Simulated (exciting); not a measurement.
# LiLuO2: the Lu L₃ edge from the Bethe–Salpeter equation

How far do the exchange and direct terms reshape the Lu L₃ edge of LiLuO2?

Method: X-ray absorption, core-level Bethe-Salpeter equation, exchange and statically screened direct term, Tamm-Dancoff, all-electron LAPW+lo LDA, in exciting sodium.

### 1. Starting point

The structure is tetragonal, space group I4_1/amd (No. 141). Conventional cell: a = 4.310 Å, b = 4.310 Å, c = 9.956 Å, α = 90.00°, β = 90.00°, γ = 90.00°. Nearest to Lu lie 6 O at 2.17 to 2.23 Å. Nearest to O lie 2 Li at 2.17 Å and 3 Lu at 2.17 to 2.23 Å. Nearest to Li lie 4 O at 2.17 Å. Farther neighbours and most contacts between anions are not listed.

Structure file:

```
Lu O Li
1.0
    -2.15481    2.15481    4.97802
     2.15481   -2.15481    4.97802
     2.15481    2.15481   -4.97802
Lu O Li
2 4 2
Direct
  0.75000 0.25000 0.50000
  0.00000 0.00000 0.00000
  0.97388 0.47388 0.50000
  0.52612 0.02612 0.50000
  0.22388 0.22388 0.00000
  0.77612 0.77612 0.00000
  0.50000 0.50000 0.00000
  0.25000 0.75000 0.50000
```

Differences between curves are given as r.m.s. difference over r.m.s. height.

### 2. The self-consistent potential

The species files are the program's own, with muffin-tin radii set in the input.

input.xml reads:

```
<input>
  <title>LiLuO2</title>
  <structure speciespath="." autormt="false" epslat="1.0e-5">
    <crystal>
      <basevect>-4.0719960822 4.0719960822 9.4070864287</basevect>
      <basevect>4.0719960822 -4.0719960822 9.4070864287</basevect>
      <basevect>4.0719960822 4.0719960822 -9.4070864287</basevect>
    </crystal>
    <species speciesfile="Lu.xml" rmt="2.240">
      <atom coord="0.7500000000 0.2500000000 0.5000000000"/>
      <atom coord="0.0000000000 0.0000000000 0.0000000000"/>
    </species>
    <species speciesfile="O.xml" rmt="1.738">
      <atom coord="0.9738813000 0.4738813000 0.5000000000"/>
      <atom coord="0.5261187000 0.0261187000 0.5000000000"/>
      <atom coord="0.2238813000 0.2238813000 0.0000000000"/>
      <atom coord="0.7761187000 0.7761187000 0.0000000000"/>
    </species>
    <species speciesfile="Li.xml" rmt="2.240">
      <atom coord="0.5000000000 0.5000000000 0.0000000000"/>
      <atom coord="0.2500000000 0.7500000000 0.5000000000"/>
    </species>
  </structure>
  <groundstate do="fromscratch" xctype="LDA_PW" ngridk="3 3 5" rgkmax="6.5" gmaxvr="14" nempty="8" swidth="0.001" maxscl="100" epsengy="1e-5"/>
</input>
```

The run is started by

```console
$ OMP_NUM_THREADS=1 mpirun -n 4 exciting
```

Numbers of over 12 decimals in the logs are rounded to 6 here.

Log:

```text
EXCITING SODIUM started
********************************************************************************
* Ground-state run starting from atomic densities                              *
********************************************************************************
+ Starting initialization                                                      +
[... lattice and species ...]
 Spin treatment                             :    spin-unpolarised
 Number of Bravais lattice symmetries       :      16
[...]
valence-band maximum at    1      0.0000  0.0000  0.0000
     conduction-band minimum at    1      0.0000  0.0000  0.0000
+ Self-consistent loop stopped                                                 +
 STATE.OUT is written
********************************************************************************
* Groundstate module stopped                                                   *
********************************************************************************
 Total time spent (seconds)                 :       111.17
| EXCITING SODIUM stopped                                                      =
[key lines of the parts left out:]
Total energy                               :    -29459.29414542
Fermi energy                               :         0.24030144
```

The job ended after 1.9 min (4 MPI ranks of Arm Neoverse N1, shared host).

The mesh shows a gap of 3.98 eV. Core levels (Dirac, from the valence top):

| atom | level | energy (eV) |
| --- | --- | --- |
| Lu | 3s1/2 | -2424.8 |
| Lu | 3p1/2 | -2209.4 |
| Lu | 3p3/2 | -1971.4 |
| Lu | 3d3/2 | -1604.8 |
| Lu | 3d5/2 | -1552.8 |
| Lu | 4s1/2 | -475.6 |
| Lu | 4p1/2 | -388.0 |
| Lu | 4p3/2 | -333.6 |
| Lu | 4d3/2 | -189.2 |
| Lu | 4d5/2 | -179.3 |
| O | 1s1/2 | -500.1 |

### 3. A richer basis for the empty states

Each species file gets more local orbitals, built from u and its energy derivative at 0.15 Ha and u at 0.9 Ha.

input.xml is that of step 2.

SPECIES.xml, added lines reads:

```
<lo l="L">  <!-- L = 0, 1, 2, and 3 from Cs on -->
  <wf matchingOrder="0" trialEnergy="0.1500" searchE="false"/>
  <wf matchingOrder="1" trialEnergy="0.1500" searchE="false"/>
  <wf matchingOrder="0" trialEnergy="0.9000" searchE="false"/>
</lo>
```

The run is started by

```console
$ OMP_NUM_THREADS=1 mpirun -n 4 exciting
```

Log:

```text
EXCITING SODIUM started
********************************************************************************
* Ground-state run starting from atomic densities                              *
********************************************************************************
+ Starting initialization                                                      +
[... lattice and species ...]
 Spin treatment                             :    spin-unpolarised
 Number of Bravais lattice symmetries       :      16
[...]
valence-band maximum at    1      0.0000  0.0000  0.0000
     conduction-band minimum at    1      0.0000  0.0000  0.0000
+ Self-consistent loop stopped                                                 +
 STATE.OUT is written
********************************************************************************
* Groundstate module stopped                                                   *
********************************************************************************
 Total time spent (seconds)                 :       126.54
| EXCITING SODIUM stopped                                                      =
[key lines of the parts left out:]
Total energy                               :    -29459.29722318
Fermi energy                               :         0.24045100
```

The job ended after 2.1 min (4 MPI ranks).

Against the first ground state the total energy moves by -10 meV an atom and the gap by -0.02 eV.

### 4. Screening, kernels and BSE for Lu atom 1

The absorber has 4 O at 2.17 Å and 2 O at 2.23 Å (distorted octahedral, site symmetry -4m2).

Edit input.xml of step 3 so:

```diff
@@ -23,3 +23,19 @@
   </structure>
-  <groundstate do="fromscratch" xctype="LDA_PW" ngridk="3 3 5" rgkmax="6.5" gmaxvr="14" nempty="8" swidth="0.001" maxscl="100" epsengy="1e-5"/>
+  <groundstate do="skip" xctype="LDA_PW" ngridk="3 3 5" rgkmax="6.5" gmaxvr="14" nempty="8" swidth="0.001" maxscl="100" epsengy="1e-5"/>
+  <xs xstype="BSE" ngridk="3 3 3" ngridq="3 3 3" vkloff="0.097 0.273 0.493" rgkmax="6.5" nempty="46" gqmax="3" lmaxapwwf="5" lmaxemat="3" broad="0.08599" tevout="true">
+    <energywindow intv="335.118 336.735" points="439"/>
+    <screening screentype="full" nempty="71"/>
+    <BSE xas="true" xasspecies="1" xasatom="1" xasedge="L3" bsetype="singlet" nstlxas="1 42"/>
+    <qpointset>
+      <qpoint>0 0 0</qpoint>
+    </qpointset>
+    <plan>
+      <doonly task="xsgeneigvec"/>
+      <doonly task="writepmatxs"/>
+      <doonly task="scrgeneigvec"/>
+      <doonly task="scrwritepmat"/>
+      <doonly task="screen"/>
+      <doonly task="scrcoulint"/>
+    </plan>
+  </xs>
 </input>
```

input.xml for the exchange start (cutoff and plan only) reads:

```
  gqmax="2"
  <plan>
    <doonly task="exccoulint"/>
  </plan>
```

input.xml for the last start (plan only) reads:

```
  <plan>
    <doonly task="bse"/>
  </plan>
```

The run is started by

```console
$ OMP_NUM_THREADS=1 mpirun -n 4 exciting
$ OMP_NUM_THREADS=1 mpirun -n 4 exciting
$ OMP_NUM_THREADS=4 exciting
```

Log:

```text
| EXCITING SODIUM started for task xsgeneigvec ( 301)                          =
One-shot GS runs for BSE calculations
One-shot GS runs for k+qmt/2 grids
Info(xsgeneigvec): Generating eigenvectors for Q-point      1
Info(xsgeneigvec): Generation of eigenvectors finished
| EXCITING SODIUM started for task writepmatxs ( 320)                          =
Info(writepmatxs): Momentum matrix elements finished
| EXCITING SODIUM started for task scrgeneigvec ( 401)                         =
One-shot GS runs for BSE calculations
One-shot GS runs for k+qmt/2 grids
[...]
Info(setup_bse_block): Setting up RR part of hamiltonian
Info(setup_bse_block): Singlet spin state
Info(bse): Diagonalizing RR Hamiltonian (TDA)
Info(bse): Invoking Lapack routine ZHEEVR
      4536 eigen solutions found in the interval:
         i1=       1 i2=    4536
Info(bse): Writing excition energies and oscillator strengths to text file.
Info(makespectrum_dist): Making spectrum using formula for coupling with time reversed AR basis.
Info(makespectrum_dist): Using formalism for vanishing momentum transfer.
Info(writederived): Writing quantities derived from the macroscopic dielectric function.
Info(bselauncher): Spectrum finished for iqmt=  1
Info(bselauncher): All done for BSE type singlet
```

Run time: 45 min. Hardware: 4 MPI ranks.

Wall time by task: xsgeneigvec 20 s, writepmatxs 21 s, scrgeneigvec 15 s, scrwritepmat 10 s, screen 13 min, scrcoulint 15 min, exccoulint 14 min, bse 65 s.

The Lu L₃ spectrum of Lu atom 1 (energy from the Kohn–Sham onset, core level to the lowest empty state found on the meshes used, 9131.02 eV; the ground-state mesh sets it, and the shifted mesh has its lowest transition 0.41 eV above it; Im ε scaled to the maximum of the singlet run; cut below the end of the band set):

| E (eV) | isotropic | ε ⊥ c | ε ∥ c |
| --- | --- | --- | --- |
| -11.5 | 0.06 | 0.06 | 0.06 |
| -11.0 | 0.07 | 0.07 | 0.07 |
| -10.5 | 0.07 | 0.07 | 0.07 |
| -10.0 | 0.08 | 0.08 | 0.08 |
| -9.5 | 0.09 | 0.09 | 0.09 |
| -9.0 | 0.10 | 0.10 | 0.10 |
| -8.5 | 0.11 | 0.11 | 0.11 |
| -8.0 | 0.12 | 0.12 | 0.12 |
| -7.5 | 0.13 | 0.13 | 0.14 |
| -7.0 | 0.15 | 0.15 | 0.15 |
| -6.5 | 0.17 | 0.17 | 0.17 |
| -6.0 | 0.20 | 0.20 | 0.20 |
| -5.5 | 0.23 | 0.23 | 0.23 |
| -5.0 | 0.27 | 0.27 | 0.27 |
| -4.5 | 0.32 | 0.32 | 0.32 |
| -4.0 | 0.39 | 0.38 | 0.39 |
| -3.5 | 0.47 | 0.46 | 0.47 |
| -3.0 | 0.57 | 0.56 | 0.57 |
| -2.5 | 0.68 | 0.68 | 0.68 |
| -2.0 | 0.80 | 0.80 | 0.80 |
| -1.5 | 0.90 | 0.91 | 0.90 |
| -1.0 | 0.97 | 0.97 | 0.97 |
| -0.5 | 0.99 | 0.99 | 0.99 |
| 0.0 | 0.99 | 0.99 | 0.99 |
| 0.5 | 0.98 | 0.98 | 0.99 |
| 1.0 | 0.98 | 0.98 | 1.00 |
| 1.5 | 0.99 | 0.98 | 1.01 |
| 2.0 | 1.00 | 0.99 | 1.02 |
| 2.5 | 1.00 | 0.99 | 1.01 |
| 3.0 | 0.97 | 0.97 | 0.97 |
| 3.5 | 0.92 | 0.93 | 0.91 |
| 4.0 | 0.85 | 0.86 | 0.84 |
| 4.5 | 0.77 | 0.78 | 0.75 |
| 5.0 | 0.69 | 0.70 | 0.67 |
| 5.5 | 0.63 | 0.64 | 0.61 |
| 6.0 | 0.57 | 0.58 | 0.55 |
| 6.5 | 0.52 | 0.53 | 0.50 |
| 7.0 | 0.48 | 0.49 | 0.47 |
| 7.5 | 0.44 | 0.45 | 0.43 |
| 8.0 | 0.41 | 0.41 | 0.40 |
| 8.5 | 0.38 | 0.38 | 0.38 |
| 9.0 | 0.35 | 0.35 | 0.35 |
| 9.5 | 0.33 | 0.33 | 0.33 |
| 10.0 | 0.31 | 0.31 | 0.31 |
| 10.5 | 0.29 | 0.29 | 0.29 |
| 11.0 | 0.28 | 0.28 | 0.28 |
| 11.5 | 0.27 | 0.27 | 0.27 |
| 12.0 | 0.26 | 0.26 | 0.26 |
| 12.5 | 0.25 | 0.25 | 0.26 |
| 13.0 | 0.25 | 0.25 | 0.25 |
| 13.5 | 0.25 | 0.24 | 0.25 |
| 14.0 | 0.25 | 0.24 | 0.25 |
| 14.5 | 0.25 | 0.24 | 0.25 |
| 15.0 | 0.25 | 0.24 | 0.25 |
| 15.5 | 0.24 | 0.24 | 0.25 |
| 16.0 | 0.24 | 0.24 | 0.25 |
| 16.5 | 0.24 | 0.24 | 0.25 |
| 17.0 | 0.24 | 0.24 | 0.25 |
| 17.5 | 0.24 | 0.24 | 0.25 |
| 18.0 | 0.24 | 0.23 | 0.25 |
| 18.5 | 0.24 | 0.23 | 0.26 |
| 19.0 | 0.24 | 0.23 | 0.25 |
| 19.5 | 0.23 | 0.22 | 0.25 |
| 20.0 | 0.23 | 0.22 | 0.24 |
| 20.5 | 0.22 | 0.21 | 0.24 |
| 21.0 | 0.21 | 0.20 | 0.23 |

Maxima (height): 2.1 eV (1.00).

The Hamiltonian has 4536 rows. The lowest groups of eigenvalues and the brightest ones, on the scale above (the program counts from the shifted mesh's onset, 0.41 eV higher). Core spinors bring spin-forbidden partners, so dark means forbidden by spin or by symmetry, and the shifted mesh splits states that symmetry would keep together:

| energy (eV) | states within 10 meV | relative strength |
| --- | --- | --- |
| -1.225 | 4 | 1.00 |
| -1.205 | 4 | 0.90 |
| -1.100 | 4 | 0.95 |
| -0.314 | 4 | 0.013 |
| 0.070 | 4 | 0.0058 |
| 0.243 | 4 | 0.0051 |
| 1.890 | 8 | 0.081 |
| 3.011 | 4 | 0.10 |
| 3.029 | 4 | 0.14 |
| 3.070 | 4 | 0.080 |

### 5. Independent particles

Edit input.xml of step 4 so:

```diff
@@ -27,3 +27,3 @@
     <screening screentype="full" nempty="71"/>
-    <BSE xas="true" xasspecies="1" xasatom="1" xasedge="L3" bsetype="singlet" nstlxas="1 42"/>
+    <BSE xas="true" xasspecies="1" xasatom="1" xasedge="L3" bsetype="IP" nstlxas="1 42"/>
     <qpointset>
@@ -32,8 +32,3 @@
     <plan>
-      <doonly task="xsgeneigvec"/>
-      <doonly task="writepmatxs"/>
-      <doonly task="scrgeneigvec"/>
-      <doonly task="scrwritepmat"/>
-      <doonly task="screen"/>
-      <doonly task="scrcoulint"/>
+      <doonly task="bse"/>
     </plan>
```

The run is started by

```console
$ OMP_NUM_THREADS=4 exciting
```

Log:

```text
| EXCITING SODIUM started for task bse ( 445)                                  =
Info(bselauncher): Init time:    1.885977
Info(bselauncher): Setting up and diagonalizing BSE Hamiltonian.
Info(bselauncher): Using momentum transfer vectors from list :   1 to  1
Info(bselauncher): Distributing qmt-points over   1 processes.
Info(bselauncher): BSE type: IP
Info(bselauncher): Momentum transfer list index: iqmt=  1
Info(bselauncher): Momentum transfer: vqmtl=   0.000   0.000   0.000
Info(bse): Inspecting occupations...
Info(setranges_modxs): Number of non-reduced k-points:       27
[...]
highest unoccupied state:  82
  Opening gap with a scissor of:      0.000/H      0.000/eV
Info(select_transitions): Number of participating transitions:    4536
Info(bse): Selecting transitions...
Info(bse):bsegap (eV):  9131.427461
Info(bse): IP requested, nothing much to do
Info(bse): Writing excition energies and oscillator strengths to text file.
Info(makespectrum_dist): Making spectrum using formula for coupling with time reversed AR basis.
Info(makespectrum_dist): Using formalism for vanishing momentum transfer.
Info(writederived): Writing quantities derived from the macroscopic dielectric function.
Info(bselauncher): Spectrum finished for iqmt=  1
Info(bselauncher): All done for BSE type IP
```

Elapsed: 3 s, on 4 threads.

Maxima (height): 7.4 eV (0.94). The spectrum differs from the singlet run by 59 % r.m.s. Moving the earlier curve by +4.8 eV leaves 11 %. The highest maximum lies at 7.4 eV (0.94), against 2.1 eV (1.00).

### 6. Exchange alone

Edit input.xml of step 5 so:

```diff
@@ -27,3 +27,3 @@
     <screening screentype="full" nempty="71"/>
-    <BSE xas="true" xasspecies="1" xasatom="1" xasedge="L3" bsetype="IP" nstlxas="1 42"/>
+    <BSE xas="true" xasspecies="1" xasatom="1" xasedge="L3" bsetype="RPA" nstlxas="1 42"/>
     <qpointset>
```

The run is started by

```console
$ OMP_NUM_THREADS=4 exciting
```

Log:

```text
| EXCITING SODIUM started for task bse ( 445)                                  =
Info(bselauncher): Init time:    1.892687
Info(bselauncher): Setting up and diagonalizing BSE Hamiltonian.
Info(bselauncher): Using momentum transfer vectors from list :   1 to  1
Info(bselauncher): Distributing qmt-points over   1 processes.
Info(bselauncher): BSE type: RPA
Info(bselauncher): Momentum transfer list index: iqmt=  1
Info(bselauncher): Momentum transfer: vqmtl=   0.000   0.000   0.000
Info(bse): Inspecting occupations...
Info(setranges_modxs): Number of non-reduced k-points:       27
[...]
Info(setup_bse_block): Setting up RR part of hamiltonian
Info(setup_bse_block): Using RPA approximation
Info(bse): Diagonalizing RR Hamiltonian (TDA)
Info(bse): Invoking Lapack routine ZHEEVR
      4536 eigen solutions found in the interval:
         i1=       1 i2=    4536
Info(bse): Writing excition energies and oscillator strengths to text file.
Info(makespectrum_dist): Making spectrum using formula for coupling with time reversed AR basis.
Info(makespectrum_dist): Using formalism for vanishing momentum transfer.
Info(writederived): Writing quantities derived from the macroscopic dielectric function.
Info(bselauncher): Spectrum finished for iqmt=  1
Info(bselauncher): All done for BSE type RPA
```

It took 66 s on 4 threads.

Maxima (height): 7.4 eV (0.94). The spectrum is that of the independent-particle run within 1 %.

### 7. Another input

In this try the input is made faulty on purpose, to show what that does.

Edit input.xml of step 6 so:

```diff
@@ -26,4 +26,4 @@
     <energywindow intv="335.118 336.735" points="439"/>
-    <screening screentype="full" nempty="71"/>
-    <BSE xas="true" xasspecies="1" xasatom="1" xasedge="L3" bsetype="RPA" nstlxas="1 42"/>
+    <screening screentype="full" nempty="3"/>
+    <BSE xas="true" xasspecies="1" xasatom="1" xasedge="L3" bsetype="singlet" nstlxas="1 42"/>
     <qpointset>
@@ -32,3 +32,6 @@
     <plan>
-      <doonly task="bse"/>
+      <doonly task="scrgeneigvec"/>
+      <doonly task="scrwritepmat"/>
+      <doonly task="screen"/>
+      <doonly task="scrcoulint"/>
     </plan>
```

input.xml for the last start (plan only) reads:

```
  <plan>
    <doonly task="bse"/>
  </plan>
```

The run is started by

```console
$ OMP_NUM_THREADS=1 mpirun -n 4 exciting
$ OMP_NUM_THREADS=4 exciting
```

Log:

```text
| EXCITING SODIUM started for task scrgeneigvec ( 401)                         =
One-shot GS runs for BSE calculations
One-shot GS runs for k+qmt/2 grids
Info(xsgeneigvec): Generating eigenvectors for Q-point      1
Using screening GS parameters.
Info(xsgeneigvec): Generation of eigenvectors finished
| EXCITING SODIUM started for task scrwritepmat ( 420)                         =
Info(writepmatxs): Momentum matrix elements finished
Info(scrwritepmat): Momentum matrix elements for screening finished
| EXCITING SODIUM started for task screen ( 430)                               =
[...]
Info(setup_bse_block): Setting up RR part of hamiltonian
Info(setup_bse_block): Singlet spin state
Info(bse): Diagonalizing RR Hamiltonian (TDA)
Info(bse): Invoking Lapack routine ZHEEVR
      4536 eigen solutions found in the interval:
         i1=       1 i2=    4536
Info(bse): Writing excition energies and oscillator strengths to text file.
Info(makespectrum_dist): Making spectrum using formula for coupling with time reversed AR basis.
Info(makespectrum_dist): Using formalism for vanishing momentum transfer.
Info(writederived): Writing quantities derived from the macroscopic dielectric function.
Info(bselauncher): Spectrum finished for iqmt=  1
Info(bselauncher): All done for BSE type singlet
```

Elapsed: 18 min, on 4 MPI ranks.

Wall time by task: scrgeneigvec 20 s, scrwritepmat 8.6 s, screen 1.9 min, scrcoulint 15 min, bse 65 s.

The input has a fault: far too few empty states in the screening. The spectrum differs from the singlet run by 77 % r.m.s. Moving the earlier curve by -5.0 eV leaves 16 %. The highest maximum lies at -4.8 eV (1.25), against 2.1 eV (1.00). The first bright state moves from -1.22 to -5.24 eV. Too few states underscreen, so the attraction is too strong.

| E (eV) | first run | this run |
| --- | --- | --- |
| -11.0 | 0.07 | 0.19 |
| -10.0 | 0.08 | 0.25 |
| -9.0 | 0.10 | 0.35 |
| -8.0 | 0.12 | 0.50 |
| -7.0 | 0.15 | 0.74 |
| -6.0 | 0.20 | 1.06 |
| -5.0 | 0.27 | 1.24 |
| -4.0 | 0.39 | 1.20 |
| -3.0 | 0.57 | 1.15 |
| -2.0 | 0.80 | 1.06 |
| -1.0 | 0.97 | 0.86 |
| 0.0 | 0.99 | 0.66 |
| 1.0 | 0.98 | 0.52 |
| 2.0 | 1.00 | 0.42 |
| 3.0 | 0.97 | 0.34 |
| 4.0 | 0.85 | 0.30 |
| 5.0 | 0.69 | 0.27 |
| 6.0 | 0.57 | 0.25 |
| 7.0 | 0.48 | 0.23 |
| 8.0 | 0.41 | 0.21 |
| 9.0 | 0.35 | 0.19 |
| 10.0 | 0.31 | 0.18 |
| 11.0 | 0.28 | 0.17 |
| 12.0 | 0.26 | 0.17 |
| 13.0 | 0.25 | 0.17 |
| 14.0 | 0.25 | 0.17 |
| 15.0 | 0.25 | 0.17 |
| 16.0 | 0.24 | 0.17 |
| 17.0 | 0.24 | 0.17 |
| 18.0 | 0.24 | 0.16 |
| 19.0 | 0.24 | 0.15 |
| 20.0 | 0.23 | 0.14 |
| 21.0 | 0.21 | 0.12 |

(Continued in part 2 of 2.)

[Banner, clock and machine lines of the logs are left out without a mark of their own.]

[Logs are printed without paths, hosts, clocks, repeated set-up lines and the standing remarks that a program may print on its own settings, such as how far it seeks lower states.]

[Hosts, paths, dates, database ids (printed as entryN), source tags and the programs' standing remarks are cut or masked in the printed files.]
